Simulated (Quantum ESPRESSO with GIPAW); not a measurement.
# SeF4: reducing one 19F shielding tensor by hand

A GIPAW calculation (PBEsol, plane-wave PAW, Quantum ESPRESSO with GIPAW in a patched development version; no macroscopic shape term) gives this shielding tensor, in ppm and Cartesian axes, for one F site of SeF4 (atom 13; bound to Se; site symmetry 1):

```
     15.18      -71.34       77.98
    -80.86       77.33     -114.90
     87.26     -118.62       92.24
```

The cell is the P2_12_12_1 form of a database entry, atoms relaxed, static and at 0 K.

**Task.** Find the isotropic shielding, the principal values, span and skew, and the reduced anisotropy and asymmetry.

1. The isotropic value is a third of the trace: (15.18 + 77.33 + 92.24) / 3 = 61.6 ppm.

2. Line positions depend to first order on the symmetric part alone, (σ + σᵀ)/2. The antisymmetric part, at most 4.8 ppm here, drops out. Less the isotropic value, the symmetric part is

```
    -46.40      -76.10       82.62
    -76.10       15.75     -116.76
     82.62     -116.76       30.66
```

3. For this traceless matrix D, let p = tr(D²)/6 = 9307 and q = det(D)/2 = 896707. With φ = arccos(q / p^(3/2)) / 3 = 0.97°, the eigenvalues are 2√p cos(φ + 120°·m): 192.9, -93.6 and -99.3. So σ11 = -37.7, σ22 = -32.1 and σ33 = 254.5 ppm.

4. Span Ω = σ33 − σ11 = 292.2 ppm. Skew κ = 3(σ_iso − σ22)/Ω = 0.96.

5. In the Haeberlen order, zz is the value farthest from σ_iso (254.5), yy the nearest (-32.1). The reduced anisotropy is σ_zz − σ_iso = 192.9 ppm and η = (σ_yy − σ_xx)/(σ_zz − σ_iso) = 0.03.

6. From the shielding alone, a static powder pattern of a rigid site is 292.2 ppm wide, with its peak 286.6 ppm from the most shielded edge; dipolar couplings among these abundant spins would blur it.

Wall times in the study that this comes from, which may hold more runs than are used here (PBEsol, SeF4, 20 atoms, k-mesh 4×3×2, cutoff 65 Ry), all on 4 MPI ranks of Arm Neoverse V1, shared host:

| program | run | wall time |
| --- | --- | --- |
| Quantum ESPRESSO's pw.x | SCF | 93 s |
| Quantum ESPRESSO's gipaw.x | NMR shieldings | 28 min |

Each time is that of one step. Some steps read the files of earlier runs, which need not all be listed here.

[Banner, clock, file and message-heading lines were taken out of the pw.x and gipaw.x logs.]

[Logs are printed without paths, hosts, clocks, repeated set-up lines and the standing remarks that a program may print on its own settings, such as how far it seeks lower states.]

[Hosts, paths, dates, database ids (printed as entryN), source tags and the programs' standing remarks are cut or masked in the printed files.]

[This study's Quantum ESPRESSO runs used a patched development version (8.0dev).]
